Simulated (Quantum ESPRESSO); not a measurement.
# Angle-resolved view of monolayer BaBiClO2, part 12 of 12

Aim: the bands that angle-resolved photoemission would see on monolayer BaBiClO2, and the vacuum level.

Quantum ESPRESSO 7.5; DFT, PBEsol, plane waves, norm-conserving PseudoDojo pseudopotentials, scalar-relativistic (the session's first sound run).

So far. Step 10 (With spin–orbit coupling): The path shows an indirect gap of 1.13 eV (valence top at M, conduction bottom between M and Γ). The least direct gap is 1.50 eV. Step 12 (Maps in the surface zone): In the map at -0.30 eV the intensity peaks 0.29 Å⁻¹ from the map's centre (the map runs past the first zone), and 26 % of the points pass 30 % of that peak; the grid step of 0.08 Å⁻¹ is coarse against sharp contours.

## 15. Projected DOS and spectra

Level of this step: DFT, PBEsol, plane waves, norm-conserving PseudoDojo pseudopotentials, scalar-relativistic; changed: ecutrho = 168.0 (Quantum ESPRESSO).

projwfc.x splits the states by atom and shell, which the spectra need, since each shell has its own cross section.

The input, projwfc.in:

```
&projwfc
  prefix = 'pes'
  outdir = './tmp'
  filpdos = 'pes'
  ngauss = 0
  degauss = 0.00882
  DeltaE = 0.05
  Emin = -30.69
  Emax = 11.31
/
```

On the command line:

```
> OMP_NUM_THREADS=1 mpirun -n 8 projwfc.x -in projwfc.in > projwfc.out
```

Output:

```text
[banner, memory and clock lines left out]
Program PROJWFC v.7.5 starts

          URL

     ./tmp/pes.save/

     IMPORTANT: XC functional enforced from input :
     Exchange-correlation= PBESOL
                           (   1   4  10   8   0   0   0)
     Any further DFT definition will be discarded
     Please, verify this is what you really want

     Check: negative core charge=   -0.000097

     negative rho (up, down):  2.954E-03 0.000E+00

     Adding external electric field

     Computed dipole along edir(3) :
        Dipole               -0.4161 Ry au,         -1.0577 Debye
        Dipole field         -0.0024 Ry au,

        Potential amp.        0.1675 Ry
        Total length         34.9319 bohr

     Gaussian broadening (read from input): ngauss,degauss=   0    0.008820

     Calling projwave ....
     one sub-group per band group will be used

     linear algebra parallelized on   4 procs

  Problem Sizes
  natomwfc =           26
  nx       =           13
  nbnd     =           30
  nkstot   =           20
  npwx     =         3590
  nkb      =           80

     Atomic states used for projection
     (read from pseudopotential files):

     state #   1: atom   1 (Cl ), wfc  1 (l=0 m= 1)
     state #   2: atom   1 (Cl ), wfc  2 (l=1 m= 1)
     state #   3: atom   1 (Cl ), wfc  2 (l=1 m= 2)
     state #   4: atom   1 (Cl ), wfc  2 (l=1 m= 3)
     state #   5: atom   2 (Ba ), wfc  1 (l=0 m= 1)
     state #   6: atom   2 (Ba ), wfc  2 (l=1 m= 1)
     state #   7: atom   2 (Ba ), wfc  2 (l=1 m= 2)
     state #   8: atom   2 (Ba ), wfc  2 (l=1 m= 3)
     state #   9: atom   2 (Ba ), wfc  3 (l=0 m= 1)
     state #  10: atom   3 (O  ), wfc  1 (l=0 m= 1)
     state #  11: atom   3 (O  ), wfc  2 (l=1 m= 1)
     state #  12: atom   3 (O  ), wfc  2 (l=1 m= 2)
     state #  13: atom   3 (O  ), wfc  2 (l=1 m= 3)
     state #  14: atom   4 (O  ), wfc  1 (l=0 m= 1)
     state #  15: atom   4 (O  ), wfc  2 (l=1 m= 1)
     state #  16: atom   4 (O  ), wfc  2 (l=1 m= 2)
     state #  17: atom   4 (O  ), wfc  2 (l=1 m= 3)
     state #  18: atom   5 (Bi ), wfc  1 (l=2 m= 1)
     state #  19: atom   5 (Bi ), wfc  1 (l=2 m= 2)
     state #  20: atom   5 (Bi ), wfc  1 (l=2 m= 3)
     state #  21: atom   5 (Bi ), wfc  1 (l=2 m= 4)
     state #  22: atom   5 (Bi ), wfc  1 (l=2 m= 5)
     state #  23: atom   5 (Bi ), wfc  2 (l=0 m= 1)
     state #  24: atom   5 (Bi ), wfc  3 (l=1 m= 1)
     state #  25: atom   5 (Bi ), wfc  3 (l=1 m= 2)
     state #  26: atom   5 (Bi ), wfc  3 (l=1 m= 3)

 k =   0.0000000000  0.0000000000  0.0000000000
==== e(   1) =   -26.23390 eV ====
     psi = 0.951*[#   5]+0.031*[#   9]+0.007*[#  24]+0.002*[#  10]+0.002*[#  14]
          +0.002*[#  11]+0.002*[#  15]+0.002*[#   2]
    |psi|^2 = 1.000
==== e(   2) =   -23.35309 eV ====
     psi = 0.945*[#  21]+0.025*[#  10]+0.025*[#  14]+0.002*[#  11]+0.002*[#  15]

    |psi|^2 = 1.000
==== e(   3) =   -23.27511 eV ====
     psi = 0.987*[#  18]+0.005*[#  10]+0.005*[#  14]+0.002*[#  11]+0.002*[#  15]

    |psi|^2 = 1.000
==== e(   4) =   -23.21800 eV ====
     psi = 0.964*[#  20]+0.029*[#  19]+0.006*[#  17]
    |psi|^2 = 1.000
==== e(   5) =   -23.21800 eV ====
     psi = 0.964*[#  19]+0.029*[#  20]+0.006*[#  12]
    |psi|^2 = 1.000
==== e(   6) =   -23.03801 eV ====
     psi = 1.000*[#  22]
    |psi|^2 = 1.000
==== e(   7) =   -18.64317 eV ====
     psi = 0.341*[#  10]+0.341*[#  14]+0.164*[#  23]+0.073*[#   9]+0.025*[#  24]
          +0.024*[#   6]+0.014*[#   5]+0.010*[#  18]+0.002*[#   1]+0.002*[#  11]
          +0.002*[#  15]
    |psi|^2 = 0.999
==== e(   8) =   -16.50835 eV ====
     psi = 0.472*[#  10]+0.472*[#  14]+0.051*[#  21]
    |psi|^2 = 0.995
==== e(   9) =   -14.70177 eV ====
     psi = 0.841*[#   1]+0.120*[#   9]+0.028*[#   6]+0.008*[#   5]
    |psi|^2 = 0.999
==== e(  10) =   -11.36671 eV ====
     psi = 0.933*[#   8]+0.019*[#   4]+0.019*[#   7]+0.019*[#  13]+0.005*[#  17]
          +0.003*[#  26]
    |psi|^2 = 0.999
==== e(  11) =   -11.36671 eV ====
     psi = 0.933*[#   7]+0.019*[#   3]+0.019*[#   8]+0.019*[#  16]+0.005*[#  12]
          +0.003*[#  25]
    |psi|^2 = 0.999
==== e(  12) =   -11.17788 eV ====
     psi = 0.875*[#   6]+0.054*[#  23]+0.028*[#   1]+0.016*[#  11]+0.016*[#  15]
          +0.007*[#  24]+0.001*[#  10]+0.001*[#  14]
    |psi|^2 = 0.999
==== e(  13) =    -8.83098 eV ====
     psi = 0.633*[#  23]+0.084*[#  10]+0.084*[#  14]+0.066*[#  24]+0.059*[#   6]
          +0.033*[#  11]+0.033*[#  15]+0.002*[#   9]+0.002*[#   5]+0.001*[#   1]

    |psi|^2 = 0.997
==== e(  14) =    -5.35670 eV ====
     psi = 0.591*[#  12]+0.267*[#  25]+0.112*[#  16]+0.016*[#   7]+0.005*[#  19]
          +0.002*[#   3]
    |psi|^2 = 0.993
==== e(  15) =    -5.35669 eV ====
     psi = 0.591*[#  17]+0.267*[#  26]+0.112*[#  13]+0.016*[#   8]+0.005*[#  20]
          +0.002*[#   4]
    |psi|^2 = 0.993
==== e(  16) =    -3.56239 eV ====
     psi = 0.632*[#   2]+0.097*[#  11]+0.097*[#  15]+0.050*[#  24]+0.023*[#   9]
          +0.023*[#  23]+0.011*[#  10]+0.011*[#  14]+0.010*[#   5]+0.008*[#   1]
          +0.005*[#   6]+0.001*[#  18]
    |psi|^2 = 0.968
[...]
psi = 0.808*[#   4]+0.130*[#  13]+0.033*[#  17]+0.009*[#   8]
[...]
psi = 0.808*[#   3]+0.130*[#  16]+0.033*[#  12]+0.009*[#   7]
[...]
psi = 0.470*[#  11]+0.470*[#  15]+0.004*[#  21]
[...]
psi = 0.328*[#   2]+0.263*[#  11]+0.263*[#  15]+0.058*[#  23]+0.022*[#  24]
          +0.019*[#   9]+0.007*[#  10]+0.007*[#  14]+0.007*[#   6]+0.003*[#   1]
          +0.003*[#   5]+0.002*[#  18]
[...]
psi = 0.678*[#  13]+0.160*[#   4]+0.124*[#  17]+0.022*[#   8]
[...]
psi = 0.678*[#  16]+0.160*[#   3]+0.124*[#  12]+0.022*[#   7]
[...]
psi = 0.739*[#  24]+0.042*[#  11]+0.042*[#  15]+0.018*[#  10]+0.018*[#  14]
          +0.013*[#   9]+0.009*[#   2]+0.008*[#  23]
[...]
psi = 0.039*[#  24]+0.005*[#  11]+0.005*[#  15]+0.002*[#  10]+0.002*[#  14]

[...]
psi = 0.021*[#  24]+0.004*[#  11]+0.004*[#  15]+0.001*[#   2]
[...]
psi = 0.018*[#  11]+0.018*[#  15]
[...]
psi = 0.261*[#   9]+0.040*[#   1]+0.020*[#  23]+0.009*[#  10]+0.009*[#  14]
          +0.009*[#  11]+0.009*[#  15]+0.004*[#   5]
[...]
psi = 0.148*[#   9]+0.022*[#   1]+0.008*[#  23]+0.005*[#  24]+0.004*[#  10]
          +0.004*[#  14]+0.003*[#   5]+0.001*[#   2]
[...]
psi = 0.604*[#  25]+0.176*[#  12]+0.018*[#  16]+0.001*[#  19]
[...]
+0.003*[#  13]+0.003*[#  16]+0.001*[#   7]+0.001*[#   8]
[...]
+0.011*[#   1]+0.008*[#  11]+0.008*[#  15]+0.001*[#   6]
[...]
k =   0.1666666667  0.3333333333  0.0000000000
[...]
psi = 0.998*[#  22]+0.001*[#  16]
[...]
+0.003*[#  11]+0.002*[#  16]+0.002*[#   2]+0.002*[#  17]
[...]
+0.003*[#  21]+0.002*[#  23]+0.002*[#   9]+0.002*[#   7]
[...]
+0.002*[#  12]+0.002*[#  23]+0.002*[#   4]+0.001*[#   5]
[...]
k =   0.1666666667 -0.5000000000  0.0000000000
[...]
psi = 0.978*[#  20]+0.018*[#  14]+0.001*[#  26]
[...]
psi = 0.584*[#  19]+0.411*[#  18]+0.004*[#  12]
[...]
psi = 0.998*[#  22]+0.002*[#  16]
[...]
psi = 0.006*[#  11]+0.003*[#  12]+0.001*[#   1]
[...]
k =   0.1666666667 -0.3333333333  0.0000000000
[...]
psi = 0.998*[#  22]+0.001*[#  16]
[...]
k =   0.1666666667 -0.1666666667  0.0000000000
[...]
psi = 0.999*[#  22]
[...]
k =   0.3333333333  0.0000000000  0.0000000000
[...]
psi = 0.993*[#  20]+0.007*[#  17]
[...]
psi = 0.999*[#  22]+0.001*[#  13]
[...]
psi = 0.857*[#   4]+0.110*[#  13]
[...]
k =   0.3333333333  0.1666666667  0.0000000000
[...]
psi = 0.533*[#  20]+0.417*[#  18]+0.045*[#  19]+0.003*[#  17]
[...]
psi = 0.998*[#  22]+0.001*[#  13]
[...]
k =   0.3333333333  0.3333333333  0.0000000000
[...]
psi = 0.844*[#  18]+0.077*[#  19]+0.077*[#  20]
[...]
psi = 0.997*[#  22]+0.001*[#  13]+0.001*[#  16]
[...]
k =   0.3333333333 -0.5000000000  0.0000000000
[...]
psi = 0.979*[#  20]+0.019*[#  14]+0.001*[#  26]
[...]
psi = 0.908*[#  18]+0.089*[#  19]+0.001*[#  21]
[...]
k =   0.3333333333 -0.3333333333  0.0000000000
[...]
k =   0.3333333333 -0.1666666667  0.0000000000
[...]
psi = 0.533*[#  20]+0.417*[#  18]+0.045*[#  19]+0.003*[#  17]
[...]
psi = 0.998*[#  22]+0.001*[#  13]
[...]
k =  -0.5000000000  0.0000000000  0.0000000000
[...]
psi = 0.509*[#  18]+0.458*[#  21]+0.027*[#  14]+0.004*[#  15]
[...]
psi = 0.978*[#  19]+0.018*[#  10]+0.001*[#   5]+0.001*[#   9]
[...]
psi = 0.993*[#  20]+0.007*[#  17]
[...]
psi = 0.504*[#  21]+0.485*[#  18]+0.007*[#  14]+0.004*[#  12]
[...]
psi = 0.998*[#  22]+0.002*[#  13]
[...]
psi = 0.980*[#   8]+0.019*[#  13]
[...]
+0.006*[#   1]+0.004*[#  24]+0.004*[#  21]+0.003*[#   2]
[...]
psi = 0.717*[#  17]+0.261*[#  26]+0.009*[#   4]+0.005*[#  20]
[...]
psi = 0.937*[#  13]+0.018*[#   8]+0.002*[#  22]
[...]
psi = 0.595*[#  26]+0.184*[#  17]+0.004*[#   4]
[...]
k =  -0.5000000000  0.1666666667  0.0000000000
[...]
+0.003*[#  11]+0.003*[#  10]+0.001*[#  13]
[...]
psi = 0.978*[#  19]+0.018*[#  10]+0.001*[#  25]
[...]
psi = 0.584*[#  20]+0.411*[#  18]+0.004*[#  17]
[...]
psi = 0.998*[#  22]+0.002*[#  13]
[...]
+0.006*[#   8]+0.004*[#   5]+0.001*[#  16]
[...]
+0.002*[#   2]
[...]
+0.004*[#   9]+0.001*[#  10]
[...]
+0.009*[#  12]+0.006*[#   2]+0.005*[#  17]+0.002*[#  24]+0.002*[#  14]

[...]
+0.009*[#   1]+0.008*[#  26]+0.004*[#  15]+0.003*[#   2]+0.002*[#  21]

[...]
+0.020*[#   4]+0.015*[#   2]+0.009*[#  14]+0.008*[#   7]+0.005*[#  12]
          +0.002*[#  20]
[...]
+0.014*[#   8]+0.011*[#   9]+0.003*[#  13]+0.002*[#   6]
[...]
+0.009*[#  10]+0.006*[#   5]+0.003*[#   8]+0.001*[#  11]
[...]
+0.070*[#  15]+0.035*[#  26]+0.012*[#  23]+0.010*[#   7]+0.008*[#  14]
          +0.005*[#  21]
[...]
+0.019*[#   7]+0.006*[#  23]+0.005*[#  17]+0.001*[#  21]
[...]
+0.006*[#   7]+0.003*[#  24]
[...]
+0.009*[#   8]+0.004*[#  25]+0.001*[#  22]
[...]
+0.006*[#  25]+0.006*[#   6]+0.003*[#  10]+0.001*[#   5]
[...]
+0.010*[#   7]+0.008*[#   2]+0.001*[#  18]+0.001*[#  26]
[...]
+0.003*[#   3]+0.001*[#   5]+0.001*[#   8]
[...]
+0.011*[#  17]+0.007*[#   2]
[...]
+0.003*[#   2]+0.003*[#  15]
[...]
psi = 0.042*[#  25]+0.008*[#  10]+0.005*[#  11]+0.003*[#  16]
[...]
+0.007*[#  23]+0.003*[#  12]
[...]
psi = 0.067*[#   9]+0.015*[#  16]+0.005*[#  11]+0.001*[#  10]
[...]
psi = 0.006*[#  15]+0.003*[#  17]+0.001*[#   1]
[...]
+0.003*[#  11]
[...]
k =  -0.5000000000  0.3333333333  0.0000000000
[...]
+0.003*[#  25]+0.001*[#  10]+0.001*[#  11]
[...]
psi = 0.979*[#  19]+0.019*[#  10]+0.001*[#  25]
[...]
psi = 0.908*[#  18]+0.089*[#  20]+0.001*[#  21]
[...]
+0.003*[#  14]
[...]
psi = 0.996*[#  22]+0.002*[#  13]+0.001*[#  16]
[...]
+0.007*[#  21]+0.008*[#  24]+0.005*[#  12]
[...]
+0.004*[#   6]+0.001*[#   5]
[...]
+0.019*[#   4]+0.011*[#   1]
[...]
+0.009*[#  16]+0.005*[#  10]+0.003*[#   9]+0.001*[#  25]
    |psi|^2 = 0.999
==== e(  12) =   -11.39834 eV ====
     psi = 0.373*[#   7]+0.360*[#  23]+0.086*[#  12]+0.071*[#  17]+0.055*[#  14]
          +0.022*[#   1]+0.013*[#   4]+0.007*[#  26]+0.005*[#  15]+0.003*[#   2]
          +0.002*[#  24]
    |psi|^2 = 0.999
==== e(  13) =   -11.37109 eV ====
     psi = 0.666*[#   6]+0.275*[#   8]+0.017*[#  10]+0.016*[#  16]+0.014*[#  11]
          +0.007*[#  13]+0.003*[#   3]
    |psi|^2 = 0.999
==== e(  14) =    -4.27660 eV ====
     psi = 0.254*[#  15]+0.223*[#  24]+0.175*[#  17]+0.098*[#  26]+0.070*[#   2]
          +0.065*[#  23]+0.056*[#   4]+0.023*[#  12]+0.013*[#  14]+0.006*[#   7]
          +0.001*[#   1]
    |psi|^2 = 0.985
==== e(  15) =    -3.70013 eV ====
     psi = 0.328*[#  11]+0.183*[#  16]+0.166*[#   3]+0.151*[#  13]+0.087*[#  25]
          +0.022*[#   9]+0.021*[#  10]+0.007*[#   6]+0.002*[#   5]+0.001*[#  22]

    |psi|^2 = 0.968
==== e(  16) =    -3.24042 eV ====
     psi = 0.384*[#  11]+0.322*[#   3]+0.108*[#  13]+0.063*[#  25]+0.043*[#   9]
          +0.037*[#   8]+0.016*[#  16]+0.011*[#  10]+0.003*[#   6]
    |psi|^2 = 0.990
==== e(  17) =    -3.08446 eV ====
     psi = 0.460*[#   4]+0.258*[#   2]+0.089*[#  17]+0.066*[#  15]+0.044*[#  26]
          +0.034*[#  12]+0.019*[#   7]+0.010*[#  14]
    |psi|^2 = 0.980
==== e(  18) =    -2.86183 eV ====
     psi = 0.397*[#   4]+0.254*[#   2]+0.096*[#  12]+0.089*[#  24]+0.081*[#  15]
          +0.028*[#  23]+0.016*[#   7]+0.014*[#  26]+0.005*[#  17]+0.003*[#  14]
          +0.001*[#   1]
    |psi|^2 = 0.984
==== e(  19) =    -2.85621 eV ====
     psi = 0.418*[#   3]+0.256*[#  16]+0.183*[#  13]+0.062*[#  11]+0.037*[#   6]
          +0.013*[#   8]+0.003*[#   9]+0.001*[#  22]
    |psi|^2
```

It took 1.2 s on 8 MPI ranks of Arm Neoverse V1, shared host.

The run finished. A setting was moved off its sound value on purpose, so it serves as a test and not as the result.

The fault put into the input: a density cutoff under four times the waves' (ecutrho = 168.0).

The two runs compared:

```
                                                                             quantity  this run  sound run  difference
                                                           gap from the DOS mesh (eV)     1.052      1.202      -0.150
share of occupied states in no projected shell (of the occupied states in the window)    0.0089     0.0088      1.0e-4
```

One result that differs is the gap from the DOS mesh, 1.05 eV against 1.20 eV.

## 16. Results

| Quantity | Value |
| --- | --- |
| ionisation potential | 6.49 eV (upper face; lower face 4.05 eV) |
| electron affinity (Kohn–Sham) | 5.29 eV (slab's lowest empty level against the upper vacuum) |

What this shows: The valence top of monolayer BaBiClO2 lies 6.49 eV (upper face; lower face 4.05 eV) below the vacuum and the lowest empty level 5.29 eV below the vacuum of the upper face without spin–orbit coupling (6.50 and 5.37 eV with it). The gap on the path is indirect, from M to Γ; with spin–orbit coupling it is indirect, from M to a point between M and Γ, 1.13 eV. At 21.2 eV the valence spectrum has its highest listed peaks within 8.55 eV at 0.4 eV (O 2p) and 1.6 eV (Cl 3p). At 1486.7 eV the valence spectrum has its highest listed peaks within 13 eV at 1.7 eV (Cl 3p) and 10.1 eV (Ba 5p), and the deeper Bi 5d line at 21.9 eV is higher still (without the spin–orbit splitting that a measurement shows). The shell named is the one with most of the intensity, cross sections included, not always the one with most states there. The structure comes from a computed Materials Project entry, not from a measurement. The in-plane lattice is the parent's, not this functional's own, and band edges are sensitive to such strain. Where the k-mesh misses a band edge that the path finds, ionisation potential and affinity are moved to the path's edges (step: soc potential). Semilocal functionals put filled localised shells such as Bi 5d too near the top of the filled states. The affinity uses the Kohn–Sham gap, which is too small, so the true affinity is lower and the true ionisation potential usually higher.

[Logs are printed without paths, hosts, clocks, repeated set-up lines and the standing remarks that a program may print on its own settings, such as how far it seeks lower states.]

[Hosts, paths, dates, database ids (printed as entryN), source tags and the programs' standing remarks are cut or masked in the printed files.]

[Maps of the electrostatic potential energy from the unnamed code leave out the sawtooth potential of an applied field or a dipole correction, so their vacuum need not be flat; work functions include it.]
